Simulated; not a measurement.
# WO2 (model structure): convergence and level of theory in optics

How far do the settings move the optical read-outs of WO2 (model structure)? The cell was made here by substitution or stacking, whether or not such a phase is known.

Calculated with an electronic-structure code; DFT, PBE, plane-wave PAW, default files, scalar-relativistic, independent-particle optical response without local fields.

## Step 1: The starting structure

The cell holds 3 atoms: 1 W and 2 O. Cell: a = 2.562 Å, b = 2.562 Å, c = 28.879 Å, α = 90.0°, β = 90.0°, γ = 60.0°. All S replaced by O in a single layer of WS2. Vacuum lies along c. The height across the vacuum is the one that the program set for its solve, not the one typed.

## Step 2: Relaxation

Spectra hang on bond lengths, so the cell is first brought to its minimum.

This step: DFT, PBE, plane-wave PAW, default files, scalar-relativistic, relaxation.

The input, input.yaml:

```yaml
crystal:
  lattice:
    - [2.56205484, 0.0, 0.0]
    - [1.28102742, 2.21880458, 0.0]
    - [0.0, 0.0, 19.130357]
  atoms:
    - { symbol: W, position: [0.33333333, 0.33333333, 0.49920279] }
    - { symbol: O, position: [0.0, 0.0, 0.56637692] }
    - { symbol: O, position: [0.0, 0.0, 0.43362308] }
  periodic: [true, true, false]
kpoints:
  mp_grid: { grid: [12, 12, 1] }
scf:
  occupations: { method: fermi_dirac, width: 0.05 }
hamiltonian:
  xc: pbe
  pseudopotentials: { kind: paw }
output:
  forces: true
  stress: true
relax:
  f_tol: 0.02
  max_steps: 50
  cell: {}
```

Launch:

```console
$ dft run input.yaml --threads 4 --pin off --max-ram 8192MiB --backend cpu --events-out ev --progress --plain --runs-dir out
```

Numbers of over 12 decimals in the logs are rounded to 6 here.

Output:

```text
[...]
F+E_penalty+E_count = -11520.52034360 eV   max|allowed force component| = 3.853e-3 eV/Å   (the final SCF, on the basis selected at the relaxed cell)
  cell:  # Å, volume = 200.8804 Å³
    - [2.834069, 0, 0]
    - [1.417035, 2.454376, 0]
    - [0, 0, 28.879257]
  atoms:
    - { symbol: W, position: [0.333333, 0.333333, 0.331037] }
    - { symbol: O, position: [1.2335811476632922e-17, 1.2335811476632917e-17, 0.373828] }
    - { symbol: O, position: [1.2335811476632922e-17, 1.2335811476632917e-17, 0.288245] }
[key lines of the parts left out:]
SCF converged after 9 iterations
Free energy (F): -11520.520344 eV
Fermi energy:    -5.650865 eV
P = ½ c Tr σ = 0.0334 N/m
```

Wall time 12 s (4 threads of Intel Xeon Platinum 8375C at 2.90GHz (Ice Lake), shared host); peak memory 0.52 GiB.

With the open boundary the program solves in a cell lengthened to 28.9 Å along the normal; volumes below are of that cell.

Step by step:

```csv
step,energy less that of the first step (eV),largest force component (eV/Å),volume (Å³)
1,0.0000,2.5777,164.17
2,-1.3692,0.6047,180.68
3,-1.7374,0.2018,194.12
4,-1.7555,0.0575,197.83
5,-1.7555,0.0111,198.31
6*,-1.8556,0.0277,198.31
7,-1.8601,0.0025,200.55
8,-1.8599,0.0033,200.88
9*,-1.8621,0.0039,200.88
```

Relaxation steps marked * repeat the geometry before them on a plane-wave basis chosen anew for their cell, so energy and pressure can jump there.

Forces are held to the 6 operations that the run works with; a distortion that breaks them can't arise in this run.

```csv
cell as run,before,after,change
a (Å),2.562,2.834,+10.6 %
b (Å),2.562,2.834,+10.6 %
```

The atoms that moved most (Å, along periodic axes as changes of fractional coordinates times the final cell, across vacuum about the mean position):

```csv
atom,dx,dy,dz,length
O2,0.000,0.000,-0.039,0.039
O3,0.000,0.000,0.029,0.029
W1,0.000,0.000,0.010,0.010
```

The relaxed structure:

```cif
data_structure
_symmetry_space_group_name_H-M 'P 1'
_symmetry_Int_Tables_number 1
_cell_length_a 2.8341
_cell_length_b 2.8341
_cell_length_c 28.8793
_cell_angle_alpha 90.000
_cell_angle_beta 90.000
_cell_angle_gamma 60.000
_cell_volume 200.88
loop_
_atom_site_label
_atom_site_type_symbol
_atom_site_fract_x
_atom_site_fract_y
_atom_site_fract_z
_atom_site_occupancy
W1 W 0.33333 0.33333 0.33104 1
O2 O 0.00000 0.00000 0.37383 1
O3 O 0.00000 0.00000 0.28825 1
```

The relaxation ends with a largest force component of 0.0039 eV/Å.

## Step 3: Spectrum

The spectrum is a sum over vertical transitions between filled and empty bands at the fixed density, so many empty bands are needed.

This step: DFT, PBE, plane-wave PAW, default files, scalar-relativistic, independent-particle optical response without local fields.

The input, input.yaml:

```yaml
crystal:
  lattice:
    - [2.8340694907, 0.0, 0.0]
    - [1.4170347453, 2.454376175, 0.0]
    - [0.0, 0.0, 28.8792567046]
  atoms:
    - { symbol: W, position: [0.3333333333, 0.3333333333, 0.3310367485] }
    - { symbol: O, position: [0.0, 0.0, 0.373828102] }
    - { symbol: O, position: [0.0, 0.0, 0.2882453559] }
  periodic: [true, true, false]
kpoints:
  mp_grid: { grid: [11, 11, 1] }
scf:
  occupations: { method: fixed }
hamiltonian:
  xc: pbe
  pseudopotentials: { kind: paw }
output:
  optics:
    e_range: [0, 10]
    de: 0.05
    sigma: 0.1
    nscf_kmesh: { grid: [21, 21, 1] }
    bands: { spectra_wanted_up_to: 10 }
```

Output:

```text
[...]
Crystal: 3 atoms, lattice volume = 200.880 Å³
Basis set: ecut = 420 eV, 3925 PW (Γ)
Bands: 17, of which v1, the nominal top of the filled ones, is band 13 counted from 1 (12 counted from 0)
[...]
k-points: 16 of 121 (time reversal used)
[...]
SCF 1 converged in 10 iterations: F = -11520.520213 eV  dr2 = 6.16e-13
[...]
SCF converged after 10 iterations
Free energy (F): -11520.520213 eV
[...]
Fermi energy:    -6.319960 eV
[...]
(head of the table of spectra)
# eps_inf(xx yy zz) = 2.872457 2.872457 1.691672
# eps_inf_bands = all
# eps_inf_summed_bands(xx yy zz) = 2.809375 2.809375 1.597541
# eps_inf_completed(xx yy zz) = 2.872457 2.872457 1.691672
# k_sum = mesh_cells
# eps2_relative_error = 0.0008
# eps_inf_relative_error = 0.0045
# f_sum_n_eff(xx yy zz) = 14.072787 14.072787 12.346989 of n_electrons = 26.000000
# f_sum_n_eff_momentum_only(xx yy zz) = 12.325256 12.325256 10.721751
# n_bands = 29
# n_bands_set_by = photon_energy
# valid_up_to_ev = 12.521071
# evaluated_top_ev = 91.400000
# all_electron_strengths = true
# band_completion = completed
# lanczos_steps = 11
# wanted_up_to_ev = 10.000000
# change_inside_cells = 0.0019 (estimated)
```

It took 18 s on 4 threads; peak memory 0.97 GiB; 69 s of CPU time.

Read-outs, printed or worked out from the files:

```
static polarisability along x                         : 4.303 Å
onset (0.5 % absorbance, or the direct gap if higher) : 1.902 eV
strongest absorbance peak                             : 8.915 eV
peak absorbance                                       : 25.15 %
least direct gap on the mesh                          : 1.902 eV
bands summed                                          : 29
spectra valid up to                                   : 12.52 eV
program's estimate of the k-sum error in Im epsilon   : 0.08 %
electrons in the f-sum                                : 14.07
```

The absorbance of the free sheet, E ∥ x or y has structure finer than the step of the table below, so its rows give means over 0.25 eV, whole bins alone (the curve runs from 0 to 10 eV). Peaks (eV: height): 4.700: 22.2, 5.150: 10.9, 5.950: 11.6, 7.700: 19.9, 8.900: 25.1.

The absorbance of the free sheet, E ∥ x or y by photon energy; means over each step:

```csv
photon energy (eV),"absorbance of the free sheet, E ∥ x or y (%)"
1.50,4.9e-5
1.75,0.392
2.00,3.96
2.25,4.39
2.50,4.07
2.75,3.99
3.00,6.95
3.25,8.79
3.50,9.10
3.75,9.76
4.00,11.0
4.25,13.1
4.50,17.1
4.75,18.0
5.00,7.91
5.25,8.85
5.50,5.64
5.75,5.91
6.00,10.4
6.25,5.48
6.50,4.19
6.75,4.21
7.00,6.04
7.25,13.4
7.50,16.3
7.75,19.0
8.00,16.5
8.25,16.1
8.50,18.3
8.75,21.1
9.00,22.0
9.25,15.7
9.50,13.4
9.75,11.4
```

## Step 4: Functional PBEsol

Another local or semilocal functional on the same cell shows how much of the result is the choice of functional.

This step: DFT, PBEsol, plane-wave PAW, default files, scalar-relativistic, independent-particle optical response without local fields.

Changes to input.yaml since step 3:

```diff
@@ -15,3 +15,3 @@
 hamiltonian:
-  xc: pbe
+  xc: pbesol
   pseudopotentials: { kind: paw }
```

Output:

```text
[...]
Crystal: 3 atoms, lattice volume = 200.880 Å³
Basis set: ecut = 420 eV, 3925 PW (Γ)
Bands: 17, of which v1, the nominal top of the filled ones, is band 13 counted from 1 (12 counted from 0)
[...]
k-points: 16 of 121 (time reversal used)
[...]
SCF 1 converged in 11 iterations: F = -11379.177313 eV  dr2 = 3.18e-12
[...]
SCF converged after 11 iterations
Free energy (F): -11379.177313 eV
[...]
Fermi energy:    -6.354365 eV
[...]
(head of the table of spectra)
# eps_inf(xx yy zz) = 2.890410 2.890410 1.695418
# eps_inf_bands = all
# eps_inf_summed_bands(xx yy zz) = 2.828170 2.828170 1.602027
# eps_inf_completed(xx yy zz) = 2.890410 2.890410 1.695418
# k_sum = mesh_cells
# eps2_relative_error = 0.0009
# eps_inf_relative_error = 0.0045
# f_sum_n_eff(xx yy zz) = 14.201217 14.201217 12.457819 of n_electrons = 26.000000
# f_sum_n_eff_momentum_only(xx yy zz) = 12.459086 12.459086 10.831178
# n_bands = 29
# n_bands_set_by = photon_energy
# valid_up_to_ev = 12.557397
# evaluated_top_ev = 91.350000
# all_electron_strengths = true
# band_completion = completed
# lanczos_steps = 11
# wanted_up_to_ev = 10.000000
# change_inside_cells = 0.0019 (estimated)
```

Elapsed: 18 s, on 4 threads; peak memory 0.97 GiB; 68 s of CPU time.

Read-outs, printed or worked out from the files:

| Quantity | Value |
| --- | --- |
| static polarisability along x | 4.344 Å |
| onset (0.5 % absorbance, or the direct gap if higher) | 1.877 eV |
| strongest absorbance peak | 8.911 eV |
| peak absorbance | 25.29 % |
| least direct gap on the mesh | 1.877 eV |
| spectra valid up to | 12.56 eV |
| program's estimate of the k-sum error in Im epsilon | 0.09 % |
| electrons in the f-sum | 14.20 |

The absorbance of the free sheet has structure finer than the step of the table below, so its rows give means over 0.5 eV, whole bins alone (the curve runs from 0 to 10 eV). Peaks (eV: height): base run 4.70: 22.2, 5.15: 10.9, 5.95: 11.6, 7.70: 19.9, 8.90: 25.1; functional PBEsol 4.70: 22.2, 5.15: 10.9, 5.90: 11.7, 7.70: 19.7, 8.90: 25.2.

The runs together. The absorbance of the free sheet by photon energy; means over each step:

```csv
photon energy (eV),base run (%),functional PBEsol (%)
1.0,0,0
1.5,0.00500,0.0121
2.0,3.29,3.46
2.5,4.09,4.03
3.0,6.67,6.73
3.5,9.14,9.08
4.0,11.1,11.0
4.5,17.4,17.2
5.0,10.1,10.6
5.5,5.89,6.02
6.0,8.72,8.91
6.5,4.09,4.11
7.0,7.38,7.44
7.5,16.5,16.9
8.0,16.9,16.9
8.5,18.3,18.4
9.0,20.6,20.6
9.5,13.4,13.5
```

The static polarisability goes from 4.30 to 4.34 Å, the least direct gap goes from 1.90 to 1.88 eV, the onset goes from 1.90 to 1.88 eV and the strongest peak stays at 8.91 eV, at about the same cost.

## Step 5: Biaxial strain, x -2.0 %, y -2.0 %

How does the response follow a deformation of the cell?

This step: DFT, PBE, plane-wave PAW, default files, scalar-relativistic, independent-particle optical response without local fields.

Changes to input.yaml since step 4:

```diff
@@ -2,4 +2,4 @@
   lattice:
-    - [2.8340694907, 0.0, 0.0]
-    - [1.4170347453, 2.454376175, 0.0]
+    - [2.7773881009, 0.0, 0.0]
+    - [1.3886940504, 2.4052886515, 0.0]
     - [0.0, 0.0, 28.8792567046]
@@ -15,3 +15,3 @@
 hamiltonian:
-  xc: pbesol
+  xc: pbe
   pseudopotentials: { kind: paw }
```

Output:

```text
[...]
Crystal: 3 atoms, lattice volume = 192.926 Å³
Basis set: ecut = 420 eV, 3805 PW (Γ)
Bands: 17, of which v1, the nominal top of the filled ones, is band 13 counted from 1 (12 counted from 0)
[...]
k-points: 16 of 121 (time reversal used)
[...]
SCF 1 converged in 10 iterations: F = -11520.448681 eV  dr2 = 5.13e-13
[...]
SCF converged after 10 iterations
Free energy (F): -11520.448681 eV
[...]
Fermi energy:    -6.409980 eV
[...]
(head of the table of spectra)
# eps_inf(xx yy zz) = 2.767225 2.767225 1.697610
# eps_inf_bands = all
# eps_inf_summed_bands(xx yy zz) = 2.703084 2.703084 1.604288
# eps_inf_completed(xx yy zz) = 2.767225 2.767225 1.697610
# k_sum = mesh_cells
# eps2_relative_error = 0.0009
# eps_inf_relative_error = 0.0047
# f_sum_n_eff(xx yy zz) = 14.145394 14.145394 12.585703 of n_electrons = 26.000000
# f_sum_n_eff_momentum_only(xx yy zz) = 12.342054 12.342054 10.893606
# n_bands = 29
# n_bands_set_by = photon_energy
# valid_up_to_ev = 12.653644
# evaluated_top_ev = 91.700000
# all_electron_strengths = true
# band_completion = completed
# lanczos_steps = 10
# wanted_up_to_ev = 10.000000
# change_inside_cells = 0.0015 (estimated)
```

Wall time 18 s (4 threads); peak memory 0.95 GiB; 67 s of CPU time.

This step gave:

- static polarisability along x: 4.061 Å
- onset (0.5 % absorbance, or the direct gap if higher): 2.077 eV
- strongest absorbance peak: 9.497 eV
- peak absorbance: 24.44 %
- least direct gap on the mesh: 2.077 eV
- spectra valid up to: 12.65 eV
- electrons in the f-sum: 14.15

The atoms keep their fractional positions in the strained cell; they aren't relaxed.

The absorbance of the free sheet has structure finer than the step of the table below, so its rows give means over 0.25 eV, whole bins alone (the curve runs from 0 to 10 eV). Peaks (eV: height): base run 4.700: 22.2, 5.150: 10.9, 5.950: 11.6, 7.700: 19.9, 8.900: 25.1; biaxial strain, x -2.0 %, y -2.0 % 5.000: 24.1, 5.600: 10.4, 6.300: 13.0, 7.400: 14.1, 9.100: 23.3, 9.500: 24.4.

The runs together. Absorbance of the free sheet against photon energy; means over each step:

```csv
photon energy (eV),base run (%),"biaxial strain, x -2.0 %, y -2.0 % (%)"
1.50,4.9e-5,0
1.75,0.392,0.00221
2.00,3.96,1.32
2.25,4.39,4.79
2.50,4.07,4.51
2.75,3.99,4.19
3.00,6.95,4.03
3.25,8.79,6.29
3.50,9.10,8.88
3.75,9.76,9.19
4.00,11.0,9.77
4.25,13.1,10.8
4.50,17.1,12.7
4.75,18.0,16.5
5.00,7.91,21.3
5.25,8.85,7.94
5.50,5.64,8.31
5.75,5.91,7.76
6.00,10.4,5.57
6.25,5.48,10.5
6.50,4.19,9.38
6.75,4.21,4.23
7.00,6.04,4.81
7.25,13.4,9.43
7.50,16.3,11.6
7.75,19.0,14.5
8.00,16.5,17.6
8.25,16.1,16.3
8.50,18.3,15.7
8.75,21.1,16.2
9.00,22.0,20.1
9.25,15.7,20.1
9.50,13.4,22.4
9.75,11.4,16.0
```

The static polarisability goes from 4.30 to 4.06 Å, the least direct gap goes from 1.90 to 2.08 eV and the onset goes from 1.90 to 2.08 eV, at about the same cost.

## Step 6: The ladder

Times are for 4 threads of Intel Xeon Platinum 8375C at 2.90GHz (Ice Lake), shared host. The series side by side:

```csv
no.,run,static polarisability along x (Å),"onset (0.5 % absorbance, or the direct gap if higher) (eV)",time,memory (GiB)
1,spectrum,4.303,1.902,18 s,0.97
2,functional PBEsol,4.344,1.877,18 s,0.97
3,"biaxial strain, x -2.0 %, y -2.0 %",4.061,2.077,18 s,0.95
```

## Step 7: What came out

* static polarisability along x: 4.30 Å
* onset (0.5 % absorbance, or the direct gap if higher): 1.90 eV
* strongest absorbance peak: 8.91 eV
* peak absorbance: 25.1 %

The static polarisability moves most in “biaxial strain, x -2.0 %, y -2.0 %” (-6 %). It changes by under 1 % in “functional PBEsol”. Lines 0.1 eV wide carry a tail of absorption under the direct gap, past the threshold already at 1.81 eV. Across the runs of step 6 the static polarisability along x runs from 4.06 Å (biaxial strain, x -2.0 %, y -2.0 %) to 4.34 Å (functional PBEsol). Excitons and phonon-assisted transitions are missing, and so are local fields; PBE gaps are as a rule too small, which pulls the onset down and the polarisability up. In the base run ε includes the program's bounded estimate of what the bands above those summed add. Spin-orbit coupling is left out although heavy atoms are present. In the base run the cell is 28.9 Å high, and the in-plane polarisability is (ε − 1) times that height over 4π; a run in another cell uses its own height.

[Logs are printed without paths, hosts, clocks, repeated set-up lines and the standing remarks that a program may print on its own settings, such as how far it seeks lower states.]

[Hosts, paths, dates, database ids (printed as entryN), source tags and the programs' standing remarks are cut or masked in the printed files.]
